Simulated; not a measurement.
# Preparing InF3 (R-3c) as a host crystal, part 2 of 2

Before any defect goes in: InF3 (R-3c) at rest, and how it screens a charge.

Plane-wave PAW DFT, PBEsol; relaxation of the host's cell and atoms (the session's first sound run).

So far. Step 3 (Dielectric tensors of the host): The principal values of the electronic dielectric tensor are 2.34, 2.34 and 2.39. The principal values of the static dielectric tensor are 6.02, 6.02 and 6.89.

### 4. Defect free supercell relaxed from displaced atoms

This step: plane-wave PAW DFT, PBEsol; relaxation of the defect-free supercell from random displacements, a test of the host's stability.

System of this step: InF3 (R-3c). The cell holds 64 atoms: 16 In and 48 F. Its edges and angles: a = 11.500 Å, b = 11.500 Å, c = 11.500 Å, α = 55.9°, β = 55.9°, γ = 55.9°.

The input, pristine.rattled/input.yaml:

```yaml
crystal:
  lattice:
    - [5.3935393571, 3.1139613997, 9.6680045592]
    - [-5.3935393571, 3.1139613997, 9.6680045592]
    - [0.0, -6.2279227994, 9.6680045592]
  atoms:
    - { symbol: In, position: [0.0, 0.0, 0.0] }
    - { symbol: In, position: [0.25, 0.25, 0.25] }
    - { symbol: F, position: [0.4366703415, 0.125, 0.3133296585] }
    - { symbol: F, position: [0.125, 0.3133296585, 0.4366703415] }
    - { symbol: F, position: [0.1866703415, 0.0633296585, 0.375] }
    - { symbol: F, position: [0.375, 0.1866703415, 0.0633296585] }
    - { symbol: F, position: [0.0633296585, 0.375, 0.1866703415] }
    - { symbol: F, position: [0.3133296585, 0.4366703415, 0.125] }
    - { symbol: In, position: [0.0, 0.0, 0.5] }
    - { symbol: In, position: [0.25, 0.25, 0.75] }
    - { symbol: F, position: [0.4366703415, 0.125, 0.8133296585] }
    - { symbol: F, position: [0.125, 0.3133296585, 0.9366703415] }
    - { symbol: F, position: [0.1866703415, 0.0633296585, 0.875] }
    - { symbol: F, position: [0.375, 0.1866703415, 0.5633296585] }
    - { symbol: F, position: [0.0633296585, 0.375, 0.6866703415] }
    - { symbol: F, position: [0.3133296585, 0.4366703415, 0.625] }
    - { symbol: In, position: [0.0, 0.5, 0.0] }
    - { symbol: In, position: [0.25, 0.75, 0.25] }
    - { symbol: F, position: [0.4366703415, 0.625, 0.3133296585] }
    - { symbol: F, position: [0.125, 0.8133296585, 0.4366703415] }
    - { symbol: F, position: [0.1866703415, 0.5633296585, 0.375] }
    - { symbol: F, position: [0.375, 0.6866703415, 0.0633296585] }
    - { symbol: F, position: [0.0633296585, 0.875, 0.1866703415] }
    - { symbol: F, position: [0.3133296585, 0.9366703415, 0.125] }
    - { symbol: In, position: [0.0, 0.5, 0.5] }
    - { symbol: In, position: [0.25, 0.75, 0.75] }
    - { symbol: F, position: [0.4366703415, 0.625, 0.8133296585] }
    - { symbol: F, position: [0.125, 0.8133296585, 0.9366703415] }
    - { symbol: F, position: [0.1866703415, 0.5633296585, 0.875] }
    - { symbol: F, position: [0.375, 0.6866703415, 0.5633296585] }
    - { symbol: F, position: [0.0633296585, 0.875, 0.6866703415] }
    - { symbol: F, position: [0.3133296585, 0.9366703415, 0.625] }
    - { symbol: In, position: [0.5, 0.0, 0.0] }
    - { symbol: In, position: [0.75, 0.25, 0.25] }
    - { symbol: F, position: [0.9366703415, 0.125, 0.3133296585] }
    - { symbol: F, position: [0.625, 0.3133296585, 0.4366703415] }
    - { symbol: F, position: [0.6866703415, 0.0633296585, 0.375] }
    - { symbol: F, position: [0.875, 0.1866703415, 0.0633296585] }
    - { symbol: F, position: [0.5633296585, 0.375, 0.1866703415] }
    - { symbol: F, position: [0.8133296585, 0.4366703415, 0.125] }
    - { symbol: In, position: [0.5, 0.0, 0.5] }
    - { symbol: In, position: [0.75, 0.25, 0.75] }
    - { symbol: F, position: [0.9366703415, 0.125, 0.8133296585] }
    - { symbol: F, position: [0.625, 0.3133296585, 0.9366703415] }
    - { symbol: F, position: [0.6866703415, 0.0633296585, 0.875] }
    - { symbol: F, position: [0.875, 0.1866703415, 0.5633296585] }
    - { symbol: F, position: [0.5633296585, 0.375, 0.6866703415] }
    - { symbol: F, position: [0.8133296585, 0.4366703415, 0.625] }
    - { symbol: In, position: [0.5, 0.5, 0.0] }
    - { symbol: In, position: [0.75, 0.75, 0.25] }
    - { symbol: F, position: [0.9366703415, 0.625, 0.3133296585] }
    - { symbol: F, position: [0.625, 0.8133296585, 0.4366703415] }
    - { symbol: F, position: [0.6866703415, 0.5633296585, 0.375] }
    - { symbol: F, position: [0.875, 0.6866703415, 0.0633296585] }
    - { symbol: F, position: [0.5633296585, 0.875, 0.1866703415] }
    - { symbol: F, position: [0.8133296585, 0.9366703415, 0.125] }
    - { symbol: In, position: [0.5, 0.5, 0.5] }
    - { symbol: In, position: [0.75, 0.75, 0.75] }
    - { symbol: F, position: [0.9366703415, 0.625, 0.8133296585] }
    - { symbol: F, position: [0.625, 0.8133296585, 0.9366703415] }
    - { symbol: F, position: [0.6866703415, 0.5633296585, 0.875] }
    - { symbol: F, position: [0.875, 0.6866703415, 0.5633296585] }
    - { symbol: F, position: [0.5633296585, 0.875, 0.6866703415] }
    - { symbol: F, position: [0.8133296585, 0.9366703415, 0.625] }
basis:
  ecutwfc: 420
  xc_grid: 2
hamiltonian:
  xc: pbesol
kpoints:
  mp_grid: { grid: [1, 1, 1], shift: [0.25, 0.25, 0.25] }
scf:
  occupations: { method: fermi_dirac, width: 0.01 }
  max_iter: 80
output:
  forces: true
relax:
  f_tol: 0.01
  max_steps: 120
  random_displacement: { amplitude: 0.08, seed: 902 }
checkpoint:
  write: "../pristine.rattled.run"
  compress: false
  write_wavefunctions: false
  write_every: 100000
```

On the command line:

```
$ dft run input.yaml --threads 4 --pin off --max-ram 7536MiB --backend cpu --events-out ev --progress --plain --runs-dir out
```

Numbers of over 12 decimals in the logs are rounded to 6 here.

Output:

```text
[...]
Crystal: 64 atoms, lattice volume = 974.261 Å³
Basis set: ecut = 420 eV, 19017 PW (Γ), exchange–correlation on 160×160×160 points (8 copies of the dense FFT grid, shifted against one another)
Bands: 336, of which v1, the nominal top of the filled ones, is band 272 counted from 1 (271 counted from 0)
Symmetry: 1 space group operations
k-points: 1
[...]
SCF iter   1: F=—  HF=-126851.273242 eV  |F-HF|=—  |Δ(HF+E_count)|=         —  Δρ=1.35e-2  dr2=1.06e0  ethr=1.77e-3  ⟨swp⟩=6.0  Hψ=1300  notcnv=0
[...]
SCF iter   7: F=-126850.971263 eV  HF=-126850.971264 eV  |F-HF|=3.78e-7  |Δ(HF+E_count)|=   5.27e-6  Δρ=1.21e-5  dr2=9.93e-7  ethr=4.60e-10  ⟨swp⟩=4.0  Hψ=885  notcnv=0
SCF 1 converged in 7 iterations: F = -126850.971263 eV  dr2 = 9.93e-7
[...]
relax step   1: F+E_penalty+E_count = -126850.97126321 eV  Δ(F+E_penalty+E_count) = +0.000e0 eV  max|allowed force component| = 2.372e0 eV/Å  Δτ_max = 0.0000 Å  (7 SCF iters, dr2 threshold 2.50e-6 eV, accepted)
[...]
relax step   2: F+E_penalty+E_count = -126852.85370736 eV  Δ(F+E_penalty+E_count) = -1.882e0 eV  max|allowed force component| = 9.245e-1 eV/Å  Δτ_max = 0.0880 Å  (7 SCF iters, dr2 threshold 1.00e-4 eV, accepted)
relax step   3: F+E_penalty+E_count = -126853.15666335 eV  Δ(F+E_penalty+E_count) = -3.030e-1 eV  max|allowed force component| = 9.957e-3 eV/Å  Δτ_max = 0.0809 Å  (6 SCF iters, dr2 threshold 5.34e-5 eV, accepted)
[...]
SCF iter   5: F=-126853.156680 eV  HF=-126853.156680 eV  |F-HF|=1.59e-8  |Δ(HF+E_count)|=   9.00e-8  Δρ=9.45e-7  dr2=1.46e-8  ethr=1.84e-11  ⟨swp⟩=2.0  Hψ=1123  notcnv=0
SCF 4 converged in 5 iterations: F = -126853.156680 eV  dr2 = 1.46e-8
relax step   4: F+E_penalty+E_count = -126853.15667955 eV  Δ(F+E_penalty+E_count) = -1.620e-5 eV  max|allowed force component| = 9.911e-3 eV/Å  Δτ_max = 0.0000 Å  (5 SCF iters, accepted)
SCF converged after 5 iterations
Free energy (F): -126853.156680 eV
[...]
Internal energy: -126853.156680 eV  (E = F + TS)
E sigma→0 (E₀):  -126853.156680 eV
Fermi energy:    3.094668 eV
[...]
--- Forces (eV/Å), atoms counted from 1 ---
  atom   1  In     0.00563356     0.00693753    -0.00249442
  atom   2  In     0.00224126     0.00373869    -0.00003476
  atom   3  F      0.00009654    -0.00505068    -0.00652507
  atom   4  F     -0.00309982    -0.00201812     0.00179462
  atom   5  F      0.00153263    -0.00144157    -0.00117484
  atom   6  F      0.00434724    -0.00243560     0.00297218
  atom   7  F      0.00024853    -0.00125987    -0.00366217
  atom   8  F      0.00035049    -0.00187942    -0.00396435
  atom   9  In    -0.00421535    -0.00011615     0.00327843
  atom  10  In     0.00722591    -0.00721063     0.00916582
  atom  11  F     -0.00072848    -0.00435717     0.00200176
  atom  12  F     -0.00612275    -0.00243709     0.00756558
  atom  13  F     -0.00033855     0.00319206     0.00229961
  atom  14  F      0.00280436     0.00315791     0.00367175
  atom  15  F     -0.00147489    -0.00012046    -0.00510055
  atom  16  F      0.00030724     0.00507853     0.00467774
  atom  17  In     0.00570645     0.00209738    -0.00750904
  atom  18  In    -0.00712015    -0.00723126    -0.00440212
  atom  19  F     -0.00231716     0.00284537    -0.00087095
  atom  20  F     -0.00236904    -0.00075838    -0.00854608
  atom  21  F      0.00331816     0.00696803     0.00285070
  atom  22  F     -0.00318158     0.00353987    -0.00263613
  atom  23  F     -0.00478538    -0.00759036     0.00549962
  atom  24  F      0.00023123     0.00086381     0.00144610
  atom  25  In     0.00150494     0.00195615    -0.00066344
  atom  26  In     0.00819472     0.00270267     0.00228187
  atom  27  F      0.00004581    -0.00015348    -0.00696766
  atom  28  F      0.00333027    -0.00013329     0.00547313
  atom  29  F      0.00231113    -0.00071859    -0.00116649
  atom  30  F     -0.00572974     0.00357931     0.00124163
  atom  31  F     -0.00226963    -0.00568680    -0.00746475
  atom  32  F      0.00389138    -0.00610323     0.00294155
  atom  33  In    -0.00140971     0.00702587    -0.00477406
  atom  34  In     0.00988962    -0.00301022     0.00022656
  atom  35  F      0.00257473    -0.00230592     0.00030175
  atom  36  F     -0.00639568    -0.00052368     0.00777202
  atom  37  F      0.00338333     0.00175632    -0.00632145
  atom  38  F     -0.00300683    -0.00021614    -0.00117771
  atom  39  F     -0.00531718     0.00105963    -0.00991216
  atom  40  F      0.00383551     0.00141820     0.00083171
[...]
atom  53  F     -0.00291187     0.00048930     0.00008511
  atom  54  F     -0.00610328    -0.00625961     0.00130147
  atom  55  F      0.00341510    -0.00167003     0.00246610
  atom  56  F     -0.00265302    -0.00030463    -0.00265427
  atom  57  In    -0.00335880    -0.00388061    -0.00583002
  atom  58  In    -0.00430671     0.00532564    -0.00683934
  atom  59  F      0.00695911     0.00839803     0.00326188
  atom  60  F     -0.00282208    -0.00247123    -0.00375338
  atom  61  F      0.00448625     0.00159708    -0.00769859
  atom  62  F      0.00483498     0.00643427     0.00308541
  atom  63  F      0.00590216    -0.00424214     0.00174296
  atom  64  F     -0.00816613    -0.00311181    -0.00153813
  max |Σ_I F_I| component: 1.50e-4 eV/Å
--- Relaxed structure (4 steps of the walk, 4 accepted, 0 SCFs on fresh bases) ---
  F+E_penalty+E_count = -126853.15667955 eV   max|allowed force component| = 9.911e-3 eV/Å
  atoms:
    - { symbol: In, position: [-0.001421, 0.001267, -0.000413] }
    - { symbol: In, position: [0.248751, 0.251870, 0.249118] }
    - { symbol: F, position: [0.435770, 0.127383, 0.311852] }
    - { symbol: F, position: [0.123474, 0.315008, 0.435911] }
    - { symbol: F, position: [0.185788, 0.065085, 0.373693] }
    - { symbol: F, position: [0.373199, 0.188784, 0.062247] }
    - { symbol: F, position: [0.062090, 0.376932, 0.185759] }
    - { symbol: F, position: [0.311895, 0.438632, 0.124163] }
    - { symbol: In, position: [-0.000679, 0.001448, 0.498666] }
    - { symbol: In, position: [0.248279, 0.251540, 0.749007] }
    - { symbol: F, position: [0.434990, 0.126586, 0.812451] }
    - { symbol: F, position: [0.123441, 0.314859, 0.935706] }
    - { symbol: F, position: [0.185224, 0.064661, 0.874237] }
    - { symbol: F, position: [0.372768, 0.188219, 0.562462] }
    - { symbol: F, position: [0.061351, 0.376887, 0.686087] }
    - { symbol: F, position: [0.312051, 0.437884, 0.624079] }
    - { symbol: In, position: [-0.001260, 0.501463, -0.000811] }
    - { symbol: In, position: [0.249205, 0.750891, 0.249363] }
    - { symbol: F, position: [0.435879, 0.625683, 0.312668] }
    - { symbol: F, position: [0.124917, 0.814504, 0.435777] }
    - { symbol: F, position: [0.184518, 0.565013, 0.374979] }
    - { symbol: F, position: [0.374217, 0.687565, 0.062861] }
    - { symbol: F, position: [0.062740, 0.875730, 0.185685] }
    - { symbol: F, position: [0.311905, 0.937984, 0.124342] }
    - { symbol: In, position: [-0.002053, 0.501635, 0.499469] }
    - { symbol: In, position: [0.248791, 0.751550, 0.749124] }
    - { symbol: F, position: [0.435341, 0.627205, 0.812576] }
    - { symbol: F, position: [0.123207, 0.814993, 0.935710] }
    - { symbol: F, position: [0.185317, 0.564989, 0.873970] }
    - { symbol: F, position: [0.374183, 0.687309, 0.562993] }
    - { symbol: F, position: [0.062458, 0.877069, 0.685347] }
    - { symbol: F, position: [0.312030, 0.938388, 0.623267] }
    - { symbol: In, position: [0.498119, 0.001922, -0.000728] }
    - { symbol: In, position: [0.748798, 0.251536, 0.249280] }
    - { symbol: F, position: [0.935829, 0.126497, 0.312123] }
    - { symbol: F, position: [0.623820, 0.314005, 0.436421] }
    - { symbol: F, position: [0.685243, 0.064959, 0.374696] }
    - { symbol: F, position: [0.873881, 0.187917, 0.062828] }
    - { symbol: F, position: [0.562345, 0.376423, 0.185814] }
    - { symbol: F, position: [0.811871, 0.438300, 0.124682] }
    - { symbol: In, position: [0.498704, 0.001539, 0.498949] }
    - { symbol: In, position: [0.748899, 0.250901, 0.749263] }
    - { symbol: F, position: [0.935297, 0.126841, 0.812802] }
    - { symbol: F, position: [0.623342, 0.314596, 0.935806] }
    - { symbol: F, position: [0.685322, 0.064426, 0.874445] }
    - { symbol: F, position: [0.873942, 0.188007, 0.562283] }
    - { symbol: F, position: [0.562190, 0.375935, 0.686067] }
    - { symbol: F, position: [0.811410, 0.438104, 0.624327] }
    - { symbol: In, position: [0.499004, 0.501160, -0.000872] }
    - { symbol: In, position: [0.748551, 0.751364, 0.248951] }
    - { symbol: F, position: [0.935033, 0.626392, 0.312542] }
    - { symbol: F, position: [0.623514, 0.815064, 0.435457] }
    - { symbol: F, position: [0.685541, 0.564488, 0.374014] }
    - { symbol: F, position: [0.873959, 0.688410, 0.062044] }
    - { symbol: F, position: [0.561693, 0.876715, 0.185835] }
    - { symbol: F, position: [0.811943, 0.937999, 0.124526] }
    - { symbol: In, position: [0.498971, 0.500875, 0.499436] }
    - { symbol: In, position: [0.748306, 0.751793, 0.749380] }
    - { symbol: F, position: [0.934774, 0.626404, 0.812990] }
    - { symbol: F, position: [0.623680, 0.815276, 0.935813] }
    - { symbol: F, position: [0.685233, 0.564947, 0.874706] }
    - { symbol: F, position: [0.872340, 0.688235, 0.562970] }
    - { symbol: F, position: [0.561697, 0.877131, 0.685783] }
    - { symbol: F, position: [0.813054, 0.937578, 0.623710] }
```

Elapsed: 1.8 min, on 4 threads of Arm Neoverse N1, shared host; peak memory 1.9 GiB.

The steps of the relaxation:

```
step  energy less that of the first step (eV)  largest force component (eV/Å)
   1                                   0.0000                          2.3716
   2                                  -1.8824                          0.9245
   3                                  -2.1854                          0.0100
   4                                  -2.1854                          0.0099
```

The atoms that moved most (Å, from the sites as typed, ahead of the random displacement, the mean shift of all atoms taken out):

```
atom      dx      dy      dz  length
 F62  -0.008  -0.007  -0.008   0.013
 F20   0.008   0.004   0.008   0.012
  F3  -0.003   0.008   0.006   0.011
 F14  -0.005  -0.002  -0.009   0.010
 F64   0.009   0.005   0.000   0.010
 F32  -0.001   0.007  -0.006   0.009
 F21  -0.006  -0.007   0.002   0.009
 F27  -0.004   0.002   0.008   0.009
```

The relaxation ends 34 meV an atom lower than the displaced start, with a largest force component of 0.0099 eV/Å.

### 5. Results

```yaml
primitive_cell_vectors_lengths: 5.750, 5.750, 5.750 Å
electronic_dielectric_constant: (2.34, 2.34, 2.39) along x, y and z
static_dielectric_constant: (6.02, 6.02, 6.89) along x, y and z
gap_on_the_k_mesh_of_the_response_run_pbesol: 4.17 eV
symmetric_supercell_less_the_displaced_and_relaxed_one: -0.001 eV
```

In words: Step 4: The energy fell by 2.185 eV from the randomly displaced start; against the sites as typed, F62 ends farthest off, by 0.01 Å, once the mean shift is taken out. The displaced cell ends within 0.01 eV of the symmetric one, so no lower structure shows in this supercell. The k-mesh can miss the band edges, so this gap is an upper bound at this level. All at zero temperature.

[Logs are printed without paths, hosts, clocks, repeated set-up lines and the standing remarks that a program may print on its own settings, such as how far it seeks lower states.]

[Hosts, paths, dates, database ids (printed as entryN), source tags and the programs' standing remarks are cut or masked in the printed files.]

[Runs of the host that timed out are not shown.]

[For some hosts the program warned that the k-mesh of the response run may be too coarse for force constants and the static dielectric constant; such warnings are not always shown.]
